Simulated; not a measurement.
**One crystal, many levels of theory: YCrB4 (Pbam)**

Wanted: a ladder of band gaps for YCrB4 (Pbam), from density functionals to G0W0.

Program: an electronic-structure code. Level of theory: density functionals, hybrids and G0W0, plane waves, PAW. Results are calculated unless marked as measured.

**The experiments to reproduce.**

- Gap 200 meV: band gap from B K-edge XAS/XES; X-ray absorption and emission spectroscopy; 300 K; bulk crystal (arc-melted crystal) (“Electronic topological transition of 2D boron by the ion exchange reaction”, 2022, arxiv:2205.05259).

Most raw output is cut from this account.

In doubt: masses and optical values from hybrid runs of this build are listed as unsure (steps 8, 9), which bears on the screening that GW takes from such a start.

## Step 1: Starting point

Symmetry: Pbam, No. 55, orthorhombic system. The conventional cell has a = 5.972 Å, b = 11.460 Å, c = 3.461 Å, α = 90.00°, β = 90.00°, γ = 90.00°. Nearest to Y lie 14 B at 2.62 to 2.76 Å. Nearest to Cr lie 10 B at 2.25 to 2.33 Å and 1 Cr at 2.30 Å. B has 3 B at 1.80 to 1.86 Å and 2 Cr at 2.31 Å and 4 Y at 2.72 to 2.74 Å nearest. Nearest to B lie 3 B at 1.74 to 1.86 Å and 2 Cr at 2.33 Å and 4 Y at 2.66 to 2.76 Å. Nearest to B lie 3 B at 1.71 to 1.74 Å and 4 Cr at 2.25 Å and 2 Y at 2.62 Å. Nearest to B lie 3 B at 1.74 to 1.82 Å and 2 Cr at 2.31 Å and 4 Y at 2.70 to 2.72 Å. Farther neighbours are not listed.

Geometry: measured cell, ions relaxed with LDA. The runs that relaxed it are not among those shown. The default PAW set here is soft_2. Its files were made with PBE.

## Step 2: LDA on the 4×2×6 mesh

Levels along a band path and on the mesh show where this functional puts the band edges.

This step: DFT, LDA, plane waves, PAW.

The input, input.yaml:

```yaml
crystal:
  lattice:
    - [5.972, 0.0, 0.0]
    - [0.0, 11.46, 0.0]
    - [0.0, 0.0, 3.461]
  atoms:
    - { symbol: "Y", position: [0.1241200588, 0.1503666468, 0.0] }
    - { symbol: "Y", position: [0.8758799412, 0.8496333532, 0.0] }
    - { symbol: "Y", position: [0.6241200588, 0.3496333532, 0.0] }
    - { symbol: "Y", position: [0.3758799412, 0.6503666468, 0.0] }
    - { symbol: Cr, position: [0.1201299695, 0.421778839, 0.0] }
    - { symbol: Cr, position: [0.8798700305, 0.578221161, 0.0] }
    - { symbol: Cr, position: [0.6201299695, 0.078221161, 0.0] }
    - { symbol: Cr, position: [0.3798700305, 0.921778839, 0.0] }
    - { symbol: B, position: [0.2788786994, 0.3166664433, 0.5] }
    - { symbol: B, position: [0.7211213006, 0.6833335567, 0.5] }
    - { symbol: B, position: [0.7788786994, 0.1833335567, 0.5] }
    - { symbol: B, position: [0.2211213006, 0.8166664433, 0.5] }
    - { symbol: B, position: [0.4755978637, 0.1912257198, 0.5] }
    - { symbol: B, position: [0.5244021363, 0.8087742802, 0.5] }
    - { symbol: B, position: [0.9755978637, 0.3087742802, 0.5] }
    - { symbol: B, position: [0.0244021363, 0.6912257198, 0.5] }
    - { symbol: B, position: [0.3876900752, 0.0465439877, 0.5] }
    - { symbol: B, position: [0.6123099248, 0.9534560123, 0.5] }
    - { symbol: B, position: [0.8876900752, 0.4534560123, 0.5] }
    - { symbol: B, position: [0.1123099248, 0.5465439877, 0.5] }
    - { symbol: B, position: [0.3611603252, 0.4674623972, 0.5] }
    - { symbol: B, position: [0.6388396748, 0.5325376028, 0.5] }
    - { symbol: B, position: [0.8611603252, 0.0325376028, 0.5] }
    - { symbol: B, position: [0.1388396748, 0.9674623972, 0.5] }
kpoints:
  mp_grid: { grid: [4, 2, 6] }
  band_path:
    path:
      - [[0.0, 0.0, 0.0], [0.5, 0.0, 0.0], [0.5, 0.5, 0.0], [0.0, 0.5, 0.0], [0.0, 0.0, 0.0], [0.0, 0.0, 0.5], [0.5, 0.0, 0.5], [0.5, 0.5, 0.5], [0.0, 0.5, 0.5], [0.0, 0.0, 0.5]]
      - [[0.5, 0.0, 0.0], [0.5, 0.0, 0.5]]
      - [[0.0, 0.5, 0.0], [0.0, 0.5, 0.5]]
      - [[0.5, 0.5, 0.0], [0.5, 0.5, 0.5]]
    npoints: 10
hamiltonian:
  xc: lda
scf:
  occupations: { method: fermi_dirac, width: 0.02 }
  n_extra_bands: 12
output:
  eigenvalues: true
  forces: true
  stress: true
  write_density: true
  write_potential: true
  elf: true
  volumetric_format: npy
```

Command:

```bash
> dft run input.yaml --threads 2 --pin off --max-ram 92160MiB --backend cuda --events-out ev --progress --plain --runs-dir out --devices 1 --max-vram 13GiB
```

Run time: 29 s. Hardware: 1 × NVIDIA H100 80GB HBM3 (shared by 6 runs) with 2 threads of AMD EPYC 7R13 (Zen 3), shared host; peak memory 1.2 GiB; 39 s of CPU time.

This step gave:

```yaml
pressure: -12.47 GPa
filled_bands: 74
gap: 0.1705 eV
valence_top_at: k = (0.250, 0.000, 0.000)
conduction_bottom_at: k = (0.000, 0.000, 0.333)
least_direct_gap: 0.2356 eV
```

Over mesh and path the gap is 0.170 eV, from k = (0.250, 0.000, 0.000) to k = (0.000, 0.000, 0.333). The least direct gap found is 0.236 eV, at k = (0.250, 0.000, 0.000). The pressure in this cell is -12 GPa; the cell is kept.

## Step 3: LDA+SOC on the 4×2×6 mesh

This run has two-component orbitals with spin-orbit coupling.

This step: DFT, LDA with spin-orbit coupling, plane waves, PAW.

Edit input.yaml of step 2 so:

```diff
@@ -34,7 +34,13 @@
     path:
-      - [[0.0, 0.0, 0.0], [0.5, 0.0, 0.0], [0.5, 0.5, 0.0], [0.0, 0.5, 0.0], [0.0, 0.0, 0.0], [0.0, 0.0, 0.5], [0.5, 0.0, 0.5], [0.5, 0.5, 0.5], [0.0, 0.5, 0.5], [0.0, 0.0, 0.5]]
-      - [[0.5, 0.0, 0.0], [0.5, 0.0, 0.5]]
-      - [[0.0, 0.5, 0.0], [0.0, 0.5, 0.5]]
-      - [[0.5, 0.5, 0.0], [0.5, 0.5, 0.5]]
-    npoints: 10
+      - [0.0, 0.0, 0.0]
+      - [0.5, 0.0, 0.0]
+      - [0.5, 0.5, 0.0]
+      - [0.0, 0.5, 0.0]
+      - [0.0, 0.0, 0.5]
+      - [0.5, 0.0, 0.5]
+      - [0.5, 0.5, 0.5]
+      - [0.0, 0.5, 0.5]
+      - [0.25, 0.0, 0.0]
+      - [0.0, 0.0, 0.3333333333]
+    npoints: 1
 hamiltonian:
@@ -43,3 +49,6 @@
   occupations: { method: fermi_dirac, width: 0.02 }
-  n_extra_bands: 12
+  n_extra_bands: 24
+magnetization:
+  noncollinear: true
+  spin_orbit: true
 output:
@@ -48,5 +57 @@
   stress: true
-  write_density: true
-  write_potential: true
-  elf: true
-  volumetric_format: npy
```

Elapsed: 28 s, on 1 × NVIDIA H100 80GB HBM3 (shared by 6 runs) with 2 threads; peak memory 1.4 GiB; 47 s of CPU time.

Numbers from this step:

- pressure: -12.47 GPa
- gap: 0.1700 eV
- valence top at: k = (0.250, 0.000, 0.000)
- conduction bottom at: k = (0.000, 0.000, 0.333)
- least direct gap: 0.2355 eV

Over mesh and listed points the gap is 0.170 eV, from k = (0.250, 0.000, 0.000) to k = (0.000, 0.000, 0.333). The least direct gap found is 0.235 eV, at k = (0.250, 0.000, 0.000). The pressure in this cell is -12 GPa; the cell is kept. LDA+SOC against LDA: 0.170 − 0.170 = +0.000 eV, with the same mesh, set of files (read in its fully relativistic form for the spin-orbit run) and cutoff, and both edges at the same k points. The spin-orbit run sees mesh and listed points alone, so its gap is an upper bound: the coupling can move an edge off these points, and the change over the zone, its sign included where it is small, is not known.

## Step 4: r2SCAN on the 4×2×6 mesh

r2SCAN is a meta-GGA: it depends on the kinetic-energy density as well as on the density and its gradient.

This step: DFT, r2SCAN, plane waves, PAW.

Edit input.yaml of step 3 so:

```diff
@@ -46,9 +46,6 @@
 hamiltonian:
-  xc: lda
+  xc: r2scan
 scf:
-  occupations: { method: fermi_dirac, width: 0.02 }
-  n_extra_bands: 24
-magnetization:
-  noncollinear: true
-  spin_orbit: true
+  occupations: { method: fixed }
+  n_extra_bands: 12
 output:
```

Run time: 17 s. Hardware: 1 × NVIDIA H100 80GB HBM3 (shared by 6 runs) with 2 threads; peak memory 1.3 GiB.

Numbers from this step:

```yaml
pressure: -3.395 GPa
gap: 0.2386 eV
valence_top_at: k = (0.250, 0.000, 0.000)
conduction_bottom_at: k = (0.000, 0.000, 0.333)
least_direct_gap: 0.4384 eV
```

Over mesh and listed points the gap is 0.239 eV, from k = (0.250, 0.000, 0.000) to k = (0.000, 0.000, 0.333). The least direct gap found is 0.438 eV, at k = (0.250, 0.000, 0.000). r2SCAN against LDA: 0.239 − 0.170 = +0.069 eV. The runs also differ in plane-wave cutoff (420 eV and 500 eV) and occupations, so how much of this comes from the functional alone is not known.

## Step 5: HSE06 on the 4×2×4 mesh

HSE06 mixes in a quarter of exact exchange at short range.

This step: DFT, HSE06, plane waves, PAW.

Edit input.yaml of step 4 so:

```diff
@@ -31,3 +31,3 @@
 kpoints:
-  mp_grid: { grid: [4, 2, 6] }
+  mp_grid: { grid: [4, 2, 4] }
   band_path:
@@ -46,3 +46,3 @@
 hamiltonian:
-  xc: r2scan
+  xc: hse06
 scf:
@@ -52,3 +52 @@
   eigenvalues: true
-  forces: true
-  stress: true
```

Elapsed: 2.9 min, on 1 × NVIDIA H100 80GB HBM3 (shared by 6 runs) with 2 threads; peak memory 2.1 GiB; 5 min of CPU time.

Numbers from this step:

| Quantity | Value |
| --- | --- |
| gap | 0.6008 eV |
| valence top at | k = (0.250, 0.000, 0.000) |
| conduction bottom at | k = (0.000, 0.000, 0.333) |
| least direct gap | 0.7638 eV |
| exact-exchange fraction | 0.25 |

Over mesh and listed points the gap is 0.601 eV, from k = (0.250, 0.000, 0.000) to k = (0.000, 0.000, 0.333). The least direct gap found is 0.764 eV, at k = (0.500, 0.000, 0.000). On the 4×2×4 mesh alone the same run gives 0.642 eV, so that mesh misses an edge of HSE06: 0.642 − 0.601 = +0.041 eV. HSE06 against r2SCAN: 0.601 − 0.239 = +0.362 eV. The runs also differ in mesh (4×2×6 and 4×2×4) and plane-wave cutoff (500 eV and 420 eV), so how much of this comes from the functional alone is not known.

## Step 6: PBE0 on the 4×2×4 mesh

PBE0 mixes in a quarter of exact exchange at all distances.

This step: DFT, PBE0, plane waves, PAW.

Edit input.yaml of step 5 so:

```diff
@@ -46,3 +46,3 @@
 hamiltonian:
-  xc: hse06
+  xc: pbe0
 scf:
```

Wall time 2.8 min (1 × NVIDIA H100 80GB HBM3 (shared by 6 runs) with 2 threads); peak memory 2.1 GiB; 4.7 min of CPU time.

Numbers from this step:

```yaml
gap: 1.247 eV
valence_top_at: k = (0.250, 0.000, 0.000)
conduction_bottom_at: k = (0.000, 0.000, 0.333)
least_direct_gap: 1.337 eV
exact_exchange_fraction: 0.25
```

Over mesh and listed points the gap is 1.247 eV, from k = (0.250, 0.000, 0.000) to k = (0.000, 0.000, 0.333). The least direct gap found is 1.337 eV, at k = (0.500, 0.000, 0.000). On the 4×2×4 mesh alone the same run gives 1.293 eV, so that mesh misses an edge of PBE0: 1.293 − 1.247 = +0.046 eV. PBE0 against HSE06: 1.247 − 0.601 = +0.646 eV, with the same mesh, files and cutoff, and both edges at the same k points.

## Step 7: G0W0@LDA, 2×2×4 mesh, 988 empty bands, screening to 150 eV

G0W0 replaces the xc potential by a self-energy built once from the orbitals of the start. Levels are corrected in the window of bands that the input names, at points of the mesh.

This step: G0W0 on LDA, plane waves, PAW.

Edit input.yaml of step 6 so:

```diff
@@ -31,22 +31,12 @@
 kpoints:
-  mp_grid: { grid: [4, 2, 4] }
-  band_path:
-    path:
-      - [0.0, 0.0, 0.0]
-      - [0.5, 0.0, 0.0]
-      - [0.5, 0.5, 0.0]
-      - [0.0, 0.5, 0.0]
-      - [0.0, 0.0, 0.5]
-      - [0.5, 0.0, 0.5]
-      - [0.5, 0.5, 0.5]
-      - [0.0, 0.5, 0.5]
-      - [0.25, 0.0, 0.0]
-      - [0.0, 0.0, 0.3333333333]
-    npoints: 1
+  mp_grid: { grid: [2, 2, 4] }
 hamiltonian:
-  xc: pbe0
+  xc: lda
 scf:
   occupations: { method: fixed }
-  n_extra_bands: 12
-output:
-  eigenvalues: true
+gw:
+  n_empty_bands: 988
+  ecut_chi: 150.0
+  qp_bands: [v4, c4]
+  qp_kpoints: band_edges
+  screening: { model: contour_deformation }
```

Elapsed: 2.2 min, on 1 × NVIDIA H100 80GB HBM3 (shared by 6 runs) with 2 threads; peak memory 4.3 GiB.

Numbers from this step:

| Property | Result |
| --- | --- |
| bands summed | 1062 |
| RPA ε∞ on this mesh (eigenvalues) | 40.39, 41.49, 46.89 |
| plane waves in the screening matrix | 987 |
| G0W0 gap over the corrected points | 0.3382 eV |
| k of the valence top | -0.5, -0.5, 0 |
| k of the conduction bottom | 0, 0, 0.25 |
| starting gap on the mesh | 0.2907 eV |
| Z at the valence top | 0.6641 |
| Z at the conduction bottom | 0.6772 |
| least direct G0W0 gap over the corrected points | 0.4469 eV |

Over all 12 irreducible mesh points the G0W0 gap is 0.338 eV, from k = (-0.500, -0.500, 0.000) to k = (0.000, 0.000, 0.250). The LDA gap of this run on the mesh is 0.291 eV. The two states that bound the G0W0 gap lie that far apart at the start, so the correction of the gap is 0.338 − 0.291 = +0.047 eV.

## Step 8: G0W0@HSE06, 2×2×4 mesh, 459 empty bands, screening to 90 eV

This step: G0W0 on HSE06, plane waves, PAW.

Edit input.yaml of step 7 so:

```diff
@@ -33,3 +33,3 @@
 hamiltonian:
-  xc: lda
+  xc: hse06
 scf:
@@ -37,4 +37,4 @@
 gw:
-  n_empty_bands: 988
-  ecut_chi: 150.0
+  n_empty_bands: 459
+  ecut_chi: 90
   qp_bands: [v4, c4]
```

Wall time 2.3 min (1 × NVIDIA H100 80GB HBM3 (shared by 6 runs) with 2 threads); peak memory 3.2 GiB.

This step gave:

| Property | Result |
| --- | --- |
| bands summed | 533 |
| RPA ε∞ on this mesh (eigenvalues) | 19.67, 20.23, 26.17 |
| plane waves in the screening matrix | 457 |
| G0W0 gap over the corrected points | 0.4193 eV |
| k of the valence top | -0.5, -0.5, 0 |
| k of the conduction bottom | 0, 0, 0.25 |
| starting gap on the mesh | 0.6352 eV |
| Z at the valence top | 0.7099 |
| Z at the conduction bottom | 0.7280 |
| least direct G0W0 gap over the corrected points | 0.5014 eV |

Over all 12 irreducible mesh points the G0W0 gap is 0.419 eV, from k = (-0.500, -0.500, 0.000) to k = (0.000, 0.000, 0.250). The HSE06 gap of this run on the mesh is 0.635 eV. Other states bound it: the two that bound the G0W0 gap lie 0.783 eV apart in HSE06, so state for state the correction is 0.419 − 0.783 = −0.364 eV, while gap against gap it is 0.419 − 0.635 = −0.216 eV. G0W0@HSE06 against G0W0@LDA with 533 bands (a further run, in the table below): 0.419 − 0.321 = +0.098 eV, with the same mesh, files and cutoffs, and both edges at the same k points. The program's warnings for this run: coarse exchange mesh.

## Step 9: G0W0@PBE0, 2×2×4 mesh, 459 empty bands, screening to 90 eV

This step: G0W0 on PBE0, plane waves, PAW.

Edit input.yaml of step 8 so:

```diff
@@ -33,3 +33,3 @@
 hamiltonian:
-  xc: hse06
+  xc: pbe0
 scf:
```

Run time: 2.1 min. Hardware: 1 × NVIDIA H100 80GB HBM3 (shared by 6 runs) with 2 threads; peak memory 3.1 GiB; 2.6 min of CPU time.

This step gave:

```yaml
bands_summed: 533
rpa_eps_infinity_on_this_mesh_eigenvalues: 15.32, 15.40, 18.26
plane_waves_in_the_screening_matrix: 457
g0w0_gap_over_the_corrected_points: 0.5279 eV
k_of_the_valence_top: -0.5, -0.5, 0
k_of_the_conduction_bottom: -0.5, 0, 0
starting_gap_on_the_mesh: 1.292 eV
z_at_the_valence_top: 0.7368
z_at_the_conduction_bottom: 0.7738
least_direct_g0w0_gap_over_the_corrected_points: 0.6009 eV
```

Over all 12 irreducible mesh points the G0W0 gap is 0.528 eV, from k = (-0.500, -0.500, 0.000) to k = (-0.500, 0.000, 0.000). The PBE0 gap of this run on the mesh is 1.292 eV. Other states bound it: the two that bound the G0W0 gap lie 1.458 eV apart in PBE0, so state for state the correction is 0.528 − 1.458 = −0.930 eV, while gap against gap it is 0.528 − 1.292 = −0.764 eV. G0W0@PBE0 against G0W0@HSE06 with 533 bands: 0.528 − 0.419 = +0.109 eV. Mesh, set of files and cutoffs are the same, but the conduction bottom lies at another k point, so this need not be the shift of one pair of states. The program's warnings for this run: coarse exchange mesh.

(Part 1 of 2 ends here.)

[Paths, hosts, dates, memory and timing lines, banners, echoed tables and standing remarks are left out of the program output.]

[Logs are printed without paths, hosts, clocks, repeated set-up lines and the standing remarks that a program may print on its own settings, such as how far it seeks lower states.]

[Runs of the session that timed out or met a known fault of the program may be left out.]

[Cells called generated may have been cut or substituted from an entry of the Crystallography Open Database or the Materials Project.]

[Hosts, paths, dates, database ids (printed as entryN), source tags and the programs' standing remarks are cut or masked in the printed files.]

[Where an RPA ε∞ is given, it is that of the G0W0 mesh and is not shown converged in it. Names of k-points follow the symmetry that the program found, which can be lower than the space group named. Band edges on a path are those of the sampled points; other points can move an edge, and change direct to indirect where valleys lie close.]

[Hybrid gaps are those of their k-mesh and are not shown converged in it.]
